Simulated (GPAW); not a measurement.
**GeS2 (P4_2/nmc): G0W0 on several meshes in GPAW**

Wanted: mesh dependence and cost of G0W0 for GeS2 (P4_2/nmc).

Program: GPAW 26.7.0. Level of theory: LDA and many-body steps on it, plane waves. Results are calculated unless marked as measured.

## (1) Starting point

Symmetry: P4_2/nmc, No. 137, tetragonal system. The conventional cell has a = 3.487 Å, b = 3.487 Å, c = 11.380 Å, α = 90.00°, β = 90.00°, γ = 90.00°. Nearest to Ge lie 4 S at 2.24 Å. Nearest to S lie 2 Ge at 2.24 Å. Farther neighbours and most contacts between anions are not listed.

Coordinates:

```cif
data_structure
_symmetry_space_group_name_H-M 'P 1'
_symmetry_Int_Tables_number 1
_cell_length_a 3.4873
_cell_length_b 3.4873
_cell_length_c 11.3804
_cell_angle_alpha 90.000
_cell_angle_beta 90.000
_cell_angle_gamma 90.000
_cell_volume 138.40
loop_
_atom_site_label
_atom_site_type_symbol
_atom_site_fract_x
_atom_site_fract_y
_atom_site_fract_z
_atom_site_occupancy
Ge1 Ge 0.00000 0.00000 0.50000 1
Ge2 Ge 0.50000 0.50000 0.00000 1
S3 S 0.00000 0.50000 0.87654 1
S4 S 0.00000 0.50000 0.37654 1
S5 S 0.50000 0.00000 0.62346 1
S6 S 0.50000 0.00000 0.12346 1
```

The cell and positions are those that the Materials Project relaxed with its own functionals (PBE, PBE+U or r2SCAN), kept fixed.

## (2) Empty states on the mesh, 4×4×1 mesh, 475 bands

This step: GPAW 26.7.0; DFT, LDA, plane waves, PAW.

The sums over transitions need many empty states on a uniform mesh; this step solves for them.

Input file run.py:

```python
import json
import numpy as np
from gpaw.mpi import world
from gpaw import GPAW

calc = GPAW('gs.gpw').fixed_density(kpts={'size': (4, 4, 1), 'gamma': True},
    parallel={'domain': 1, 'band': 1},
    txt='nscf.txt')
calc.diagonalize_full_hamiltonian(nbands=475)
calc.write('full.gpw', mode='all')
res = {}
kpts = calc.get_ibz_k_points()
res['kpts'] = kpts
res['eigenvalues'] = [calc.get_eigenvalues(kpt=k) for k in range(len(kpts))]
res['n_electrons'] = calc.get_number_of_electrons()

if world.rank == 0:
    with open('result.json', 'w') as f:
        json.dump(res, f, default=lambda x: x.tolist())
```

The run is started by

```bash
> mpirun -n 4 gpaw python run.py
```

Numbers of over 12 decimals in the logs are rounded to 6 here.

What it wrote:

```text
Diagonalizing LCAO Hamiltonian
Converting LCAO to pw mode
convergence criteria:
- Maximum integral of absolute [eigenst]ate change: 4e-08 eV^2 / valence electron
maximum number of iterations: 100

SCF iterations
|iter     |     time |      energy | eigst |  dens |
|iter:   1|  |             | +0.55 |       |
|iter:   2|  |             | -1.10 |       |
|iter:   3|  |             | -2.40 |       |
[...]
|iter:   8|  |             | -6.15 |       |
|iter:   9|  |             | -6.83 |       |
|iter:  10|  |             | -7.42c|       |
SCF steps: 10
  __  _  _
 | _ |_)|_||  |
 |__||  | ||/\| - 26.7.0

Input parameters:
  mode=PW(ecut=450.000000),
  convergence={'density': 1e-06, 'bands': -3},
  gpts=array([18, 18, 56]),
  kpts=MonkhorstPack(size=(4, 4, 1), gamma=True),
  maxiter=100,
  nbands=25,
  occupations=Occupations(name='fermi-dirac', width=0.001, fixmagmom=False),
  parallel={'domain': 1, 'band': 1},
  xc=XC(name='LDA')
Matrix size: 2999x2999
# Writing to full.gpw (mode='all')
  [... matrices ...]

timing:  # [seconds]
  Total: 42.298  # ━━━━━━━━━━━━━━━━━━━━━━━━━━━━━━━━━━━━━━━━━━━━━━━━━━━━━━━━━━
```

Wall time 46 s (4 MPI ranks of Arm Neoverse V2, shared host); peak memory 3 GiB.

This step gave:

```
gap                                                           : 0.9066 eV
k of the valence top                                          : 0.5, 0, 0
k of the conduction bottom                                    : 0, 0, 0
least direct gap                                              : 1.163 eV
k points computed                                             : 6
lowest point of the top converged band, above the valence top : 119.0080 eV
```

On this mesh the gap is 0.907 eV.

## (3) 4×4×1

Now the one-shot GW correction: screening in the RPA, then the self-energy of the levels asked for.

This step: G0W0 on LDA, plane waves, PAW.

Input file run.py:

```python
import json
import numpy as np
from gpaw.mpi import world
from gpaw.response.g0w0 import G0W0

gw = G0W0('full.gpw',
    filename='gw',
    kpts=[0, 3],
    bands=(14, 18),
    ecut=39,
    nbands=76,
    integrate_gamma='WS',
    ppa=True)
gw.calculate()
res = {mode: {k: v for k, v in r.items() if k != 'sigma_eskwn'}
       for mode, r in gw.all_results.items()}

if world.rank == 0:
    with open('result.json', 'w') as f:
        json.dump(res, f, default=lambda x: x.tolist())
```

The run is started by

```bash
> mpirun -n 4 gpaw python run.py
```

What it wrote:

```text
Using integrator: PointIntegrator
FrequencyGridDescriptor(from 0.000+0.000j to 0.000+27.211j eV, 2 points)
Nonperiodic BCs:  [False False False]
Using integrator: PointIntegrator
FrequencyGridDescriptor(from 0.000+0.000j to 0.000+27.211j eV, 2 points)
Nonperiodic BCs:  [False False False]
  ___  _ _ _
 |   || | | |
 | | || | | |
 |__ ||_____|
 |___|

BZ k-points: Symmetries present (total): 8

  [... matrices ...]
16 k-points: 4 x 4 x 1 Monkhorst-Pack grid + [1/8,1/8,0.000000]
6 k-points in the irreducible part of the Brillouin zone
       k-points in crystal coordinates                weights
   0:     0.00000000    0.00000000    0.00000000          1/16
   1:     0.25000000    0.00000000    0.00000000          4/16
   2:     0.25000000    0.25000000    0.00000000          4/16
   3:     0.50000000    0.00000000    0.00000000          2/16
   4:     0.50000000    0.25000000    0.00000000          4/16
   5:     0.50000000    0.50000000    0.00000000          1/16

Distributing spins, k-points and bands (1 x 2 x 4) over 4 processes
Number of blocks: 1

Quasi particle states:
k-points (IBZ indices): [0, 3]
Band range: (14, 18)
  [... matrices ...]
Computational parameters:
Plane wave cut-off: 39 eV
Number of bands: 76
Coulomb cutoff: None
Broadening: 0.1 eV

fxc modes: GW
Kernel: RPA
Using Godby-Needs plasmon-pole approximation:
  Fitting energy: i*E0, E0 = 1.000 Hartree
Summing all q:

Calculating screened Coulomb potential
No Coulomb truncation
FrequencyGridDescriptor(from 0.000+0.000j to 0.000+27.211j eV, 2 points)
Removing empty qpoint cache files...

Calculating chi0 body with:
    Ground state adapter containing:
    Number of spins: 1
    Number of kpoints: 16
    Number of irreducible kpoints: 6
    Number of completely occupied states: 16
    Number of partially occupied states: 16
    Occupied states memory: 4.4296875 M / cpu

    Linear response parametrization:
    q_c: [0.0, 0.0, 0.0]
    Number of frequency points: 2
    Planewave cutoff: 39.0
    Number of bands: 76
    Number of planewaves: 75
    Broadening (eta): 1e-06
    comm.size: 4
    kncomm.size: 4
    blockcomm.size: 1

    Memory estimate of potentially large arrays:
        chi0_wGG: 0.171661 M / cpu
Integrating chi0 body.

Symmetries of q_c:
    Direct symmetries (Uq -> q): 8
    Indirect symmetries (TUq -> q): 8
In total 16 allowed symmetries.

  [... matrices ...]
6 groups of equivalent kpoints. 62.5% reduction.

Integral kind: response function
Integrating chi0 head and wings.

Symmetries of q_c:
    Direct symmetries (Uq -> q): 8
    Indirect symmetries (TUq -> q): 8
In total 16 allowed symmetries.

  [... matrices ...]
6 groups of equivalent kpoints. 62.5% reduction.

Integral kind: response function wings

Calculating chi0 body with:
    Ground state adapter containing:
    Number of spins: 1
    Number of kpoints: 16
    Number of irreducible kpoints: 6
    Number of completely occupied states: 16
    Number of partially occupied states: 16
    Occupied states memory: 4.4296875 M / cpu

    Linear response parametrization:
[... the further q-points ...]

Results:
f:      Occupation numbers
eps:     KS-eigenvalues [eV]
vxc:     KS vxc [eV]
exx:     Exact exchange [eV]
sigma:   Self-energies [eV]
dsigma:  Self-energy derivatives
Z:       Renormalization factors
qp:      QP-energies [eV]

k-point 0 (0): (0.000, 0.000, 0.000)                GW
band       f     eps     vxc     exx   sigma  dsigma       Z      qp
                                                                   GW
  14   1.000   3.476 -15.788 -18.566   2.827  -0.278   0.783   3.514
  15   1.000   3.476 -15.788 -18.566   2.827  -0.278   0.783   3.514
  16   0.000   4.638 -15.261 -10.570  -2.868  -0.238   0.808   6.111
  17   0.000   5.407 -12.498  -7.745  -3.208  -0.225   0.816   6.668

k-point 1 (3): (0.500, 0.000, 0.000)                GW
band       f     eps     vxc     exx   sigma  dsigma       Z      qp
                                                                   GW
  14   1.000   3.732 -15.769 -18.763   3.010  -0.279   0.782   3.744
  15   1.000   3.732 -15.769 -18.763   3.010  -0.279   0.782   3.744
  16   0.000   5.219 -15.231 -10.447  -2.900  -0.241   0.805   6.736
  17   0.000   5.219 -15.231 -10.447  -2.900  -0.241   0.805   6.736
```

Elapsed: 9.4 s, on 4 MPI ranks; peak memory 1.1 GiB; 37 s of CPU time.

This step gave:

* G0W0 gap on the points computed: 2.366 eV
* least direct G0W0 gap on the computed points: 2.596 eV
* Z at the valence top: 0.7816
* Z at the conduction bottom: 0.8078
* starting gap on the mesh: 0.9066 eV
* k of the valence top: 0.5, 0, 0
* k of the conduction bottom: 0, 0, 0

The gap on the mesh goes from 0.91 eV to 2.37 eV, a correction of +1.46 eV.

## (4) Empty states on the mesh, 6×6×2 mesh, 86 bands

This step: DFT, LDA, plane waves, PAW.

Input file run.py:

```python
import json
import numpy as np
from gpaw.mpi import world
from gpaw import GPAW

calc = GPAW('gs.gpw').fixed_density(kpts={'size': (6, 6, 2), 'gamma': True},
    nbands=100,
    convergence={'bands': 86},
    txt='nscf.txt')
calc.write('full.gpw', mode='all')
res = {}
kpts = calc.get_ibz_k_points()
res['kpts'] = kpts
res['eigenvalues'] = [calc.get_eigenvalues(kpt=k) for k in range(len(kpts))]
res['n_electrons'] = calc.get_number_of_electrons()

if world.rank == 0:
    with open('result.json', 'w') as f:
        json.dump(res, f, default=lambda x: x.tolist())
```

The run is started by

```bash
> mpirun -n 4 gpaw python run.py
```

What it wrote:

```text
Diagonalizing LCAO Hamiltonian
Converting LCAO to pw mode
convergence criteria:
- Maximum integral of absolute [eigenst]ate change: 4e-08 eV^2 / valence electron
maximum number of iterations: 100

SCF iterations
|iter     |     time |      energy | eigst |  dens |
|iter:   1|  |             | +3.72 |       |
|iter:   2|  |             | +2.52 |       |
|iter:   3|  |             | +1.41 |       |
[...]
|iter:  11|  |             | -6.43 |       |
|iter:  12|  |             | -7.02 |       |
|iter:  13|  |             | -7.62c|       |
SCF steps: 13
  __  _  _
 | _ |_)|_||  |
 |__||  | ||/\| - 26.7.0

Input parameters:
  mode=PW(ecut=450.000000),
  convergence={'bands': 86},
  gpts=array([18, 18, 56]),
  kpts=MonkhorstPack(size=(6, 6, 2), gamma=True),
  maxiter=100,
  nbands=100,
  occupations=Occupations(name='fermi-dirac', width=0.001, fixmagmom=False),
  parallel={},
  xc=XC(name='LDA')
# Writing to full.gpw (mode='all')
  [... matrices ...]

timing:  # [seconds]
  Total: 0.044  # ━━━━━━━━━━━━━━━━━━━━━━━━━━━━━━━━━━━━━━━━━━━━━━━━━━━━━━━━━━━
```

The job ended after 31 s (4 MPI ranks; peak memory 0.89 GiB).

Numbers from this step:

| Property | Result |
| --- | --- |
| gap | 0.9066 eV |
| k of the valence top | 0.5, 0, 0 |
| k of the conduction bottom | 0, 0, 0 |
| least direct gap | 1.163 eV |
| k points computed | 20 |
| lowest point of the top converged band, above the valence top | 29.32 eV |

On this mesh the gap is 0.907 eV.

## (5) 6×6×2

This step: G0W0 on LDA, plane waves, PAW.

Input file run.py:

```python
import json
import numpy as np
from gpaw.mpi import world
from gpaw.response.g0w0 import G0W0

gw = G0W0('full.gpw',
    filename='gw',
    kpts=[0, 12],
    bands=(14, 18),
    ecut=39,
    nbands=76,
    integrate_gamma='WS',
    ppa=True)
gw.calculate()
res = {mode: {k: v for k, v in r.items() if k != 'sigma_eskwn'}
       for mode, r in gw.all_results.items()}

if world.rank == 0:
    with open('result.json', 'w') as f:
        json.dump(res, f, default=lambda x: x.tolist())
```

The run is started by

```bash
> mpirun -n 4 gpaw python run.py
```

What it wrote:

```text
Using integrator: PointIntegrator
FrequencyGridDescriptor(from 0.000+0.000j to 0.000+27.211j eV, 2 points)
Nonperiodic BCs:  [False False False]
Using integrator: PointIntegrator
FrequencyGridDescriptor(from 0.000+0.000j to 0.000+27.211j eV, 2 points)
Nonperiodic BCs:  [False False False]
  ___  _ _ _
 |   || | | |
 | | || | | |
 |__ ||_____|
 |___|

BZ k-points: Symmetries present (total): 8

  [... matrices ...]
72 k-points: 6 x 6 x 2 Monkhorst-Pack grid + [1/12,1/12,1/4]
20 k-points in the irreducible part of the Brillouin zone
       k-points in crystal coordinates                weights
   0:     0.00000000    0.00000000    0.00000000          1/72
   1:     0.00000000    0.00000000    0.50000000          1/72
   2:     0.16666667    0.00000000    0.00000000          4/72
[...]
9:     0.33333333    0.16666667    0.50000000          8/72
          ...
  19:     0.50000000    0.50000000    0.50000000          1/72

Distributing spins, k-points and bands (1 x 2 x 4) over 4 processes
Number of blocks: 1

Quasi particle states:
k-points (IBZ indices): [0, 12]
Band range: (14, 18)
  [... matrices ...]
Computational parameters:
Plane wave cut-off: 39 eV
Number of bands: 76
Coulomb cutoff: None
Broadening: 0.1 eV

fxc modes: GW
Kernel: RPA
Using Godby-Needs plasmon-pole approximation:
  Fitting energy: i*E0, E0 = 1.000 Hartree
Summing all q:

Calculating screened Coulomb potential
No Coulomb truncation
FrequencyGridDescriptor(from 0.000+0.000j to 0.000+27.211j eV, 2 points)
Removing empty qpoint cache files...

Calculating chi0 body with:
    Ground state adapter containing:
    Number of spins: 1
    Number of kpoints: 72
    Number of irreducible kpoints: 20
    Number of completely occupied states: 16
    Number of partially occupied states: 16
[...]
q_c: [1.3877787807814457e-17, 1.3877787807814457e-17, 0.0]
    Number of frequency points: 2
    Planewave cutoff: 39.0
    Number of bands: 76
    Number of planewaves: 75
    Broadening (eta): 1e-06
    comm.size: 4
    kncomm.size: 4
    blockcomm.size: 1

    Memory estimate of potentially large arrays:
        chi0_wGG: 0.171661 M / cpu
Integrating chi0 body.

Symmetries of q_c:
    Direct symmetries (Uq -> q): 8
    Indirect symmetries (TUq -> q): 8
In total 16 allowed symmetries.

  [... matrices ...]
20 groups of equivalent kpoints. 72.222222% reduction.

Integral kind: response function
Integrating chi0 head and wings.

Symmetries of q_c:
    Direct symmetries (Uq -> q): 8
    Indirect symmetries (TUq -> q): 8
In total 16 allowed symmetries.

  [... matrices ...]
20 groups of equivalent kpoints. 72.222222% reduction.

Integral kind: response function wings

Calculating chi0 body with:
    Ground state adapter containing:
    Number of spins: 1
    Number of kpoints: 72
    Number of irreducible kpoints: 20
    Number of completely occupied states: 16
    Number of partially occupied states: 16
[... the further q-points ...]

Results:
f:      Occupation numbers
eps:     KS-eigenvalues [eV]
vxc:     KS vxc [eV]
exx:     Exact exchange [eV]
sigma:   Self-energies [eV]
dsigma:  Self-energy derivatives
Z:       Renormalization factors
qp:      QP-energies [eV]

k-point 0 (0): (0.000, 0.000, 0.000)                GW
band       f     eps     vxc     exx   sigma  dsigma       Z      qp
                                                                   GW
  14   1.000   3.476 -15.788 -18.500   2.746  -0.276   0.784   3.502
  15   1.000   3.476 -15.788 -18.500   2.746  -0.276   0.784   3.502
  16   0.000   4.638 -15.261 -10.771  -2.684  -0.234   0.810   6.102
[...]
k-point 1 (12): (0.500, 0.000, 0.000)                GW
band       f     eps     vxc     exx   sigma  dsigma       Z      qp
                                                                   GW
[...]
16   0.000   5.219 -15.231 -10.557  -2.791  -0.239   0.807   6.739
  17   0.000   5.219 -15.231 -10.557  -2.791  -0.239   0.807   6.740
```

The job ended after 64 s (4 MPI ranks; peak memory 1.4 GiB).

Numbers from this step:

```
G0W0 gap on the points computed              : 2.372 eV
least direct G0W0 gap on the computed points : 2.600 eV
Z at the valence top                         : 0.7826
Z at the conduction bottom                   : 0.8103
starting gap on the mesh                     : 0.9066 eV
k of the valence top                         : 0.5, 0, 0
k of the conduction bottom                   : 0, 0, 0
```

Against G0W0 in GPAW (4×4×1 mesh, 76 bands, screening to 39 eV, Godby-Needs plasmon pole), the gap moves by +0.006 eV.

## (6) The runs together

Times are wall times on 4 MPI ranks of Arm Neoverse V2, shared host, good to a factor of about two.

```tsv
run	mesh	bands	screening cutoff (eV)	DFT gap (eV)	gap on the mesh (eV)	direct (eV)	time
4×4×1	4×4×1	76	39	0.907	2.366	2.596	9.4 s
6×6×2	6×6×2	76	39	0.907	2.372	2.600	64 s
```

## (7) What came out

```json
{
 "4×4×1": "2.366 eV",
 "6×6×2": "2.372 eV",
 "known limits": "not at the basis limit; no spin-orbit coupling; coarse k mesh"
}
```

6×6×2: +0.006 eV against 4×4×1. Bands and cutoff are finite, so the gap is not at the basis limit. The miss can reach some tenths of an eV and take either sign; the mesh is an error of its own. These stock PAW sets were not made for GW; the filled d or f shell of Ge lies in the frozen core, which bears on start and correction. In the G0W0 runs levels were corrected at 2 k points alone, so a gap called «on the mesh» is the least over those, and an edge elsewhere would be missed. The 4×4×1 mesh is coarse for this cell, which bears on the long-range parts of exchange and screening. Mesh or cutoff lie under what a gap needs, so these runs test behaviour and cost; their gaps are not to be quoted. The many-body steps are scalar-relativistic: spin-orbit coupling is not in them.

[Paths, hosts, dates, memory and timing lines, banners, echoed tables and standing remarks are left out of the program output.]

[Logs are printed without paths, hosts, clocks, repeated set-up lines and the standing remarks that a program may print on its own settings, such as how far it seeks lower states.]

[Runs of the session that timed out or met a known fault of the program may be left out.]

[Hosts, paths, dates, database ids (printed as entryN), source tags and the programs' standing remarks are cut or masked in the printed files.]
